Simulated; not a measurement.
# Bands by layer and vacuum level of the (100) face of bcc Cs (4-atom slab), part 2 of 3

Wanted: the bands by layer, the work function or ionisation potential, and valence spectra of the (100) face of bcc Cs (4-atom slab). Spin–orbit coupling is left out of the bands unless a step names it.

DFT, r2SCAN, plane-wave PAW, default files, scalar-relativistic (the session's first sound run).

So far, work function, upper face (eV): step 3 (relaxation) 1.96.

## Step 4: Bands by layer

The main run: bands along the zone's path, each state's share in the top and middle regions, the DOS and the planar potential.

Input file input.yaml:

```yaml
crystal:
  lattice:
    - [6.067, 0.0, 0.0]
    - [0.0, 6.067, 0.0]
    - [0.0, 0.0, 23.1005]
  atoms:
    - { symbol: Cs, position: [1.0, 1.0, 0.7157852282] }
    - { symbol: Cs, position: [0.5, 0.5, 0.565658752] }
    - { symbol: Cs, position: [1.0, 1.0, 0.434341248] }
    - { symbol: Cs, position: [0.5, 0.5, 0.2842147718] }
kpoints:
  mp_grid: { grid: [6, 6, 1] }
scf:
  occupations: { method: fermi_dirac, width: 0.05 }
  n_extra_bands: 8
hamiltonian:
  xc: r2scan
  pseudopotentials: { kind: paw }
output:
  forces: true
  write_potential: true
  volumetric_format: []
  efg: { contact_densities: true }
  dos:
    projected: true
    de: 0.05
    e_range: [-30, 12]
    method: { smearing: { sigma: 0.15, scheme: gaussian } }
  eigenstates:
    kpoints:
      - [0.5, 0.5, 0.0]
      - [0.475, 0.475, 0.0]
      - [0.45, 0.45, 0.0]
      - [0.425, 0.425, 0.0]
      - [0.4, 0.4, 0.0]
      - [0.375, 0.375, 0.0]
      # [... 40 more points ...]
      - [0.5, 0.42857143, 0.0]
      - [0.5, 0.46428571, 0.0]
    e_range: [-8.0, 4.0]
    unfold:
      supercell_matrix: [[1, 0, 0], [0, 1, 0], [0, 0, 1]]
      layers:
        axis: 3
        edges: [0.129867, 0.368682, 0.467171, 0.532829, 0.631318, 0.870133]
```

Launch:

```
$ dft run input.yaml --threads 2 --pin off --max-ram 4096MiB --backend cpu --events-out ev --progress --plain --runs-dir out
```

Numbers of over 12 decimals in the logs are rounded to 6 here.

Output:

```text
[...]
Crystal: 4 atoms, lattice volume = 850.295 Å³
Basis set: ecut = 500 eV, 21541 PW (Γ), exchange–correlation on 180×180×720 points (64 copies of the dense FFT grid, shifted against one another)
Bands: 26, of which v1, the nominal top of the filled ones, is band 18 counted from 1 (17 counted from 0)
Symmetry: 16 space group operations
[...]
k-points: 10 of 36
[...]
SCF iter   1: F=—  HF=-22743.409562 eV  |F-HF|=—  |Δ(HF+E_count)|=         —  Δρ=1.91e-3  dr2=5.94e-1  dr2_τ=7.71e-4  ethr=1.77e-3  ⟨swp⟩=12.1  Hψ=1724  notcnv=0
[...]
SCF iter   8: F=-22743.371747 eV  HF=-22743.371747 eV  |F-HF|=1.45e-8  |Δ(HF+E_count)|=   1.14e-7  Δρ=1.06e-6  dr2=7.68e-8  dr2_τ=1.97e-10  ethr=2.78e-10  ⟨swp⟩=15.3  Hψ=2605  notcnv=0
SCF 1 converged in 8 iterations: F = -22743.371747 eV  dr2 = 7.68e-8
[...]
SCF converged after 8 iterations
Free energy (F): -22743.371747 eV
[...]
Internal energy: -22743.333284 eV  (E = F + TS)
E sigma→0 (E₀):  -22743.352515 eV
Entropy (-TS):   -0.038463 eV (-9.616 meV/atom)
Fermi energy:    0.434205 eV
[...]
--- Forces (eV/Å), atoms counted from 1 ---
  atom   1  Cs     0.00000000     0.00000000     0.00011725
  atom   2  Cs     0.00000000     0.00000000     0.03149623
  atom   3  Cs     0.00000000     0.00000000    -0.03149623
  atom   4  Cs     0.00000000     0.00000000    -0.00011725
  max |Σ_I F_I| component: 4.34e-19 eV/Å
[...]
atom   1  Cs V_zz =    +1.449050   η = 0.0000   by run symmetry: allowed
            electrostatic potential = -9363.803561 V   contact ρ = 1899511.268217 e/Å³
  atom   2  Cs V_zz =    +0.025445   η = 0.0000   by run symmetry: allowed
            electrostatic potential = -9364.165617 V   contact ρ = 1899513.912840 e/Å³
  atom   3  Cs V_zz =    +0.025445   η = 0.0000   by run symmetry: allowed
            electrostatic potential = -9364.165617 V   contact ρ = 1899513.912840 e/Å³
  atom   4  Cs V_zz =    +1.449050   η = 0.0000   by run symmetry: allowed
            electrostatic potential = -9363.803561 V   contact ρ = 1899511.268217 e/Å³
--- Band table (eV; the first three rows and the last of 10) ---
  k-point 0: bands = [... 14 lower, -10.7915, -10.7915, -1.1556, -0.6346, 0.0511, 0.7080, 1.3029, 1.4305, ... 4 higher]
  k-point 1: bands = [... 14 lower, -10.7957, -10.7947, -0.9975, -0.4909, 0.1839, 0.8193, 1.2416, 1.5261, ... 4 higher]
  k-point 2: bands = [... 14 lower, -10.8004, -10.7987, -0.5510, -0.0917, 0.5275, 0.8037, 1.1076, 1.1947, ... 4 higher]
  k-point 9: bands = [... 14 lower, -10.8031, -10.8031, 0.7581, 0.7581, 1.2114, 1.2114, 1.2912, 1.2912, ... 4 higher]
```

Wall time 2.2 min (2 threads of AMD EPYC 7R43, shared host); peak memory 2.5 GiB.

Numbers from this step:

* Fermi energy: 0.4342 eV
* share of occupied states in no projected shell: 0.0072 of the occupied states in the window
* DOS at the Fermi level: 4.757 states/eV/cell

A(k,E), total over k along the path and E. Zero: Fermi level.

Ten even steps from '_' (0.0 eV⁻¹) to '@' (9.2 eV⁻¹), each cell a mean:
```
@@@@@@%%####******++++++++++++++==--::----------==**%%@@@@@@
****++++++==----::::..........::================----==++****
====----..::::......::::::::::....::--==------==============
____..::::::....::::..........::::....--==++++====--::______
________..::::::..____......____..::::::::....______________
____________::::..::::::::::::::..::::______________________
________________..::::......::::..__________________________
________________________..__________________________________
____________________________________________________________
____________________________________________________________
____________________________________________________________
____________________________________________________________
____________________________________________________________
____________________________________________________________
____________________________________________________________
____________________________________________________________
____________________________________________________________
____________________________________________________________
____________________________________________________________
____________________________________________________________
____________________________________________________________
____________________________________________________________
```
Columns: k along the path (Å⁻¹) from 0 to 1.77; rows upwards: E (eV) from -7.7 to 1.19.

A(k,E), top over k along the path and E. Zero: Fermi level.

Values in eV⁻¹, 12 rows by 16 columns, each cell a mean:
```
2.04 1.79 1.53 1.16 1.02 0.84 0.83 0.83 0.96 0.96 1.11 1.26 1.21 1.26 1.76 2.04
0.47 0.70 0.63 0.51 0.53 0.42 0.34 0.37 0.51 0.61 0.90 1.01 1.07 1.13 0.72 0.47
0.03 0.07 0.29 0.55 0.52 0.56 0.52 0.54 0.54 0.55 0.46 0.36 0.26 0.09 0.05 0.03
0.01 0.02 0.02 0.10 0.26 0.41 0.51 0.47 0.30 0.17 0.04 0.03 0.02 0.02 0.01 0.01
0.01 0.01 0.01 0.01 0.02 0.03 0.04 0.04 0.02 0.02 0.01 0.01 0.01 0.01 0.01 0.01
0.00 0.00 0.01 0.01 0.01 0.01 0.01 0.01 0.01 0.01 0.01 0.01 0.01 0.01 0.00 0.00
0.00 0.00 0.00 0.00 0.00 0.01 0.01 0.01 0.00 0.00 0.00 0.00 0.00 0.00 0.00 0.00
0.00 0.00 0.00 0.00 0.00 0.00 0.00 0.00 0.00 0.00 0.00 0.00 0.00 0.00 0.00 0.00
0.00 0.00 0.00 0.00 0.00 0.00 0.00 0.00 0.00 0.00 0.00 0.00 0.00 0.00 0.00 0.00
0.00 0.00 0.00 0.00 0.00 0.00 0.00 0.00 0.00 0.00 0.00 0.00 0.00 0.00 0.00 0.00
0.00 0.00 0.00 0.00 0.00 0.00 0.00 0.00 0.00 0.00 0.00 0.00 0.00 0.00 0.00 0.00
0.00 0.00 0.00 0.00 0.00 0.00 0.00 0.00 0.00 0.00 0.00 0.00 0.00 0.00 0.00 0.00
```
Columns: k along the path (Å⁻¹) from 0 to 1.77; rows upwards: E (eV) from -7.7 to 1.19.

A(k,E), middle over k along the path and E. Zero: Fermi level.

Ten even steps from '_' (0.00 eV⁻¹) to '@' (1.22 eV⁻¹), each cell a mean:
```
##%%@@##++++====--------------::......::::....::--++%%@@%%##
==--==++**==--::::............::----::..::--------::::::--==
====--......::..____..........____::==--..........::==++++==
____..::..____..::::............::..__..==++++++++==::______
________::::____________....__________::::....______________
____________::::..______________..::::______________________
________________::::::::..::::::::__________________________
______________________......________________________________
____________________________________________________________
____________________________________________________________
____________________________________________________________
____________________________________________________________
____________________________________________________________
____________________________________________________________
____________________________________________________________
____________________________________________________________
____________________________________________________________
____________________________________________________________
____________________________________________________________
____________________________________________________________
____________________________________________________________
____________________________________________________________
```
Columns: k along the path (Å⁻¹) from 0 to 1.77; rows upwards: E (eV) from -7.7 to 1.19.

Peaks of A(k,E) at the labelled points: for each region the eleven nearest the zero at most, each over 6 % of that point's highest, and the highest may be left out; weight and spread sum the levels within three half widths or 0.3 eV, so near peaks share levels. Peaks of the spectral function:

```csv
point,weight on,E (eV),A (1/eV),weight near the peak,rms spread of levels (eV)
M,total,0.32,8.52,2,0
M,total,0.84,15.47,6,0.073
M,top,0.32,1.4,0.312,0
M,top,0.8,4.2,1.659,0.08
M,middle,0.32,1.354,0.326,0
M,middle,0.86,1.867,0.504,0.041
Γ,total,-1.58,4.059,1,0
Γ,total,-1.06,4.116,1,0
Γ,total,-0.38,4.158,1,0
Γ,total,0.28,4.221,1,0
Γ,total,0.88,5.637,2,0.064
Γ,total,0.98,5.881,3,0.144
Γ,total,1.22,5.86,3,0.145
Γ,top,-1.58,0.743,0.177,0
Γ,top,-1.06,1.534,0.379,0
Γ,top,-0.38,1.37,0.332,0
Γ,top,0.28,0.857,0.199,0
Γ,top,1,1.394,0.715,0.14
Γ,top,1.22,1.919,0.964,0.139
Γ,middle,-1.58,0.689,0.175,0
Γ,middle,-1.08,0.052,0.007,0
Γ,middle,-0.38,0.509,0.125,0
Γ,middle,0.28,0.241,0.054,0
Γ,middle,0.88,0.792,0.217,0.043
Γ,middle,1.22,0.245,0.081,0.12
X,total,-0.34,8.328,2,0
X,total,0.02,8.467,2,0
X,total,0.7,8.26,2,0
X,total,1.22,8.375,2,0
X,top,-0.34,1.464,0.334,0
X,top,0.02,2.767,0.669,0
X,top,0.7,3.012,0.738,0
X,top,1.22,2.26,0.535,0
X,middle,-0.34,1.477,0.37,0
X,middle,0.02,0.368,0.071,0
X,middle,0.7,0.824,0.202,0
X,middle,1.22,0.534,0.124,0
```

The DOS has structure finer than the step of the table below, so its rows give means over 1 eV, whole bins alone (the curve runs from -27.1 to 0.975 eV). Peaks (eV: height): total -24.8: 14.7, -11.5: 40.6, -11.2: 39.7, 0.8: 10.7; Cs 5p -11.5: 40.5, -11.2: 39.6; Cs 6s -0.8: 3.09, -0.3: 4.24, 0.2: 4.59; Cs 6p* 0.8: 9.64; Cs 5s -25.1: 14.3, -24.8: 14.6.

* holds the states left over by the projection beside any projected weight of its own. DOS against E, zero at the Fermi level; means over each step; values in states/eV/cell:

| E (eV) | total | Cs 5p | Cs 6s | Cs 6p* | Cs 5s |
| --- | --- | --- | --- | --- | --- |
| -26 | 0.0118 | 0 | 1.1e-5 | 0 | 0.0118 |
| -25 | 7.97 | 1.6e-4 | 0.0149 | 0 | 7.96 |
| -24 | 0.0158 | 0 | 4.5e-5 | 0 | 0.0157 |
| -23 | 0 | 0 | 0 | 0 | 0 |
| -22 | 0 | 0 | 0 | 0 | 0 |
| -21 | 0 | 0 | 0 | 0 | 0 |
| -20 | 0 | 0 | 0 | 0 | 0 |
| -19 | 0 | 0 | 0 | 0 | 0 |
| -18 | 0 | 0 | 0 | 0 | 0 |
| -17 | 0 | 0 | 0 | 0 | 0 |
| -16 | 0 | 0 | 0 | 0 | 0 |
| -15 | 0 | 0 | 0 | 0 | 0 |
| -14 | 0 | 0 | 0 | 0 | 0 |
| -13 | 0 | 0 | 0 | 0 | 0 |
| -12 | 9.34 | 9.33 | 0.0160 | 5.3e-4 | 0 |
| -11 | 14.7 | 14.6 | 0.0409 | 6.2e-4 | 0 |
| -10 | 0 | 0 | 0 | 0 | 0 |
| -9 | 0 | 0 | 0 | 0 | 0 |
| -8 | 0 | 0 | 0 | 0 | 0 |
| -7 | 0 | 0 | 0 | 0 | 0 |
| -6 | 0 | 0 | 0 | 0 | 0 |
| -5 | 0 | 0 | 0 | 0 | 0 |
| -4 | 0 | 0 | 0 | 0 | 0 |
| -3 | 0 | 0 | 0 | 0 | 0 |
| -2 | 0.116 | 0 | 0.115 | 0.00121 | 0 |
| -1 | 1.87 | 0 | 1.81 | 0.0639 | 0 |
| 0 | 4.99 | 0 | 3.75 | 1.24 | 0 |

This run's widths, added to any smearing of the DOS itself: Gaussian 0.1 eV, Lorentzian 0.2 eV. Table of intensity by binding energy, zero at the Fermi level; values in % of the maximum within 13 eV:

```
binding energy (eV)  21.2 eV  100 eV  1486.7 eV  5950 eV
                 -1   0.0128  0.0335     0.0309   0.0361
                  0    0.144   0.541      0.412    0.549
                  1    0.118   0.582      0.450    0.608
                  2   0.0216  0.0583     0.0544   0.0641
                  3   0.0212  0.0415     0.0434   0.0463
                  4   0.0265  0.0474     0.0513   0.0532
                  5   0.0353  0.0604     0.0662   0.0679
                  6   0.0502  0.0825     0.0911   0.0929
                  7   0.0774   0.122      0.135    0.138
                  8    0.135   0.201      0.225    0.228
                  9    0.294   0.398      0.449    0.454
                 10     1.07    1.17       1.35     1.36
                 11     64.8    23.8       30.6     31.0
                 12        -    12.7       12.5     12.5
                 13        -    1.04       1.10     1.10
                 14        -   0.376      0.403    0.407
                 15        -   0.197      0.213    0.217
                 16        -   0.125      0.135    0.140
                 17        -  0.0906     0.0975    0.103
                 18        -  0.0732     0.0784   0.0859
                 19        -  0.0662     0.0704   0.0804
                 20        -  0.0680     0.0718   0.0861
                 21        -  0.0817     0.0856    0.108
                 22        -   0.121      0.126    0.166
                 23        -   0.244      0.256    0.347
                 24        -   0.990       1.07     1.49
                 25        -    33.9       33.8     46.8
                 26        -    1.08       1.03     1.41
                 27        -   0.247      0.243    0.331
```

Maxima picked by a test of local sharpness, so broad peaks and shoulders can be missing; peaks within 0.45 eV of a curve's cut are left out. Valence peaks, by row:

```csv
photon energy (eV),binding energy (eV),height (% of the maximum within 13 eV),main shell,its share (%)
100,25.1,37.73,Cs 5s,99.96
100,11.55,100,Cs 5p,99.98
1487,25.1,34.52,Cs 5s,99.95
1487,24.9,33.88,Cs 5s,99.94
1487,11.5,100,Cs 5p,99.98
5950,25.1,47.44,Cs 5s,99.96
5950,24.9,47.14,Cs 5s,99.95
5950,11.5,100,Cs 5p,99.97
```

From the Fermi level. Planar mean, electrostatic potential against z:

z (Å), planar mean, electrostatic potential (eV) and a bar from the least value:
```
        0       1.96 ##############################
        1       1.96 ##############################
        2       1.94 ##############################
        3       1.90 ##############################
        4       1.73 ############################
        5       1.16 ########################
        6      -1.60 ####
        7      -1.81 ##
        8       1.06 #######################
        9       0.35 ##################
       10      -2.09 
       11      -0.19 ##############
       12       0.12 ################
       13      -2.09 
       14      -0.02 ###############
       15       1.14 ########################
       16      -1.58 ####
       17      -1.83 ##
       18       1.04 #######################
       19       1.70 ############################
       20       1.89 #############################
       21       1.94 ##############################
       22       1.96 ##############################
```

Sums over each group's atoms; left-over states aren't shared out by site. Site centres, by row:

```csv
group,element,shell,occupied states,centre of occupied part (eV),centre up to the window's top (eV)
layer 1,Cs,5s,1.998,-25.15,-25.15
layer 1,Cs,6s,0.9227,-0.7088,-0.2715
layer 1,Cs,5p,5.991,-11.58,-11.58
layer 2,Cs,5s,1.994,-24.82,-24.82
layer 2,Cs,6s,0.9928,-1.016,-0.4728
layer 2,Cs,5p,5.98,-11.27,-11.27
layer 3,Cs,5s,1.994,-24.82,-24.82
layer 3,Cs,6s,0.9928,-1.016,-0.4728
layer 3,Cs,5p,5.98,-11.27,-11.27
other layers,Cs,5s,1.998,-25.15,-25.15
other layers,Cs,6s,0.9227,-0.7088,-0.2715
other layers,Cs,5p,5.991,-11.58,-11.58
```

Window up to 1.0 eV. Shell moments, by row:

```
element  shell  occupied states an atom  centre of occupied part (eV)  rms width of occupied part (eV)  centre up to the window's top (eV)  rms width up to the window's top (eV)
     Cs     5s                    1.996                        -24.99                           0.1972                              -24.99                                 0.1972
     Cs     6s                   0.9577                       -0.8681                            2.037                             -0.3732                                  1.686
     Cs     5p                    5.986                        -11.42                           0.1968                              -11.42                                 0.1968
     Cs    6p*                  0.07431                       -0.3771                           0.7572                              0.6315                                 0.3818
```

The spectra weight each projected shell by its atomic cross section (Dirac–Hartree–Slater) and angular factor, for unpolarised light with the analyser at 45° from the beam. Broadening, on top of any smearing of the DOS itself: a Gaussian of 0.1 eV and a Lorentzian of 0.2 eV plus 0 times the binding energy (full widths), Fermi edge at 300 K. Each atom is damped by exp[−depth/(λ cos θ)], θ = 30° from the normal, λ from the universal curve. Curves are cut 10 eV under the photon energy, above any shell that the free atom's threshold puts out of reach, or at the lower edge of the window: 11.2 eV at 21.2 eV, 27.1 eV at 100 eV, 27.1 eV at 1486.7 eV and 27.1 eV at 5950 eV. A star in tables and legends marks shells that hold the states left over by the projection (0.7 % of the filled ones), a stand-in for orbitals that the files don't project on. Dipole terms alone, which is rough above 3 keV; no background, satellites or final-state effects.

Share of each shell in the spectrum's area (%), by photon energy:

```csv
shell,21.2 eV,100 eV,1486.7 eV,5950 eV
Cs 5s,0.0,27.4,25.8,32.3
Cs 5p,99.4,71.5,73.4,66.7
```

Cross sections used, in Mb an electron:

| shell | 21.2 eV | 100 eV | 1486.7 eV | 5950 eV |
| --- | --- | --- | --- | --- |
| Cs 5s | - | 0.057 | 0.0013 | 9.3e-5 |
| Cs 5p | 4.1 | 0.037 | 0.0011 | 6.0e-5 |

Regions along c: top from 14.6 to 20.1 Å, middle from 10.8 to 12.3 Å. The middle region lies between layers and holds no atom.

States with weight above 0.08 nearest the zero at M of the zone, within the window kept, -1.6 to 1.3 eV (levels that the program groups as degenerate share a row):

| E (eV) | weight, total | weight, top | weight, middle |
| --- | --- | --- | --- |
| 0.32 | 2.00 | 0.31 | 0.33 |
| 0.78 | 2.00 | 0.77 | 0.04 |
| 0.86 | 2.00 | 0.31 | 0.40 |
| 0.96 | 2.00 | 0.58 | 0.06 |

States with weight above 0.08 nearest the zero at Γ of the zone, within the window kept, -1.6 to 1.3 eV (levels that the program groups as degenerate share a row):

```csv
E (eV),"weight, total","weight, top","weight, middle"
-1.59,1.00,0.18,0.17
-1.07,1.00,0.38,0.01
-0.38,1.00,0.33,0.12
0.27,1.00,0.20,0.05
0.87,1.00,0.14,0.19
1.00,1.00,0.25,0.03
1.22,1.00,0.33,0.04
```

States with weight above 0.08 nearest the zero at X of the zone, within the window kept, -1.6 to 1.3 eV (levels that the program groups as degenerate share a row):

| E (eV) | weight, total | weight, top | weight, middle |
| --- | --- | --- | --- |
| -0.33 | 2.00 | 0.33 | 0.37 |
| 0.03 | 2.00 | 0.67 | 0.07 |
| 0.69 | 2.00 | 0.74 | 0.20 |
| 1.22 | 2.00 | 0.54 | 0.12 |

The largest force component on a free atom is 0.000 eV/Å, so the atoms are at rest for these settings too. At the Fermi level the DOS is 4.76 states/eV a cell.

[end of part 2 of 3]

[Logs are printed without paths, hosts, clocks, repeated set-up lines and the standing remarks that a program may print on its own settings, such as how far it seeks lower states.]

[Hosts, paths, dates, database ids (printed as entryN), source tags and the programs' standing remarks are cut or masked in the printed files.]

[Maps of the electrostatic potential energy from the program leave out the sawtooth potential of an applied field or a dipole correction, so their vacuum need not be flat; work functions include it.]
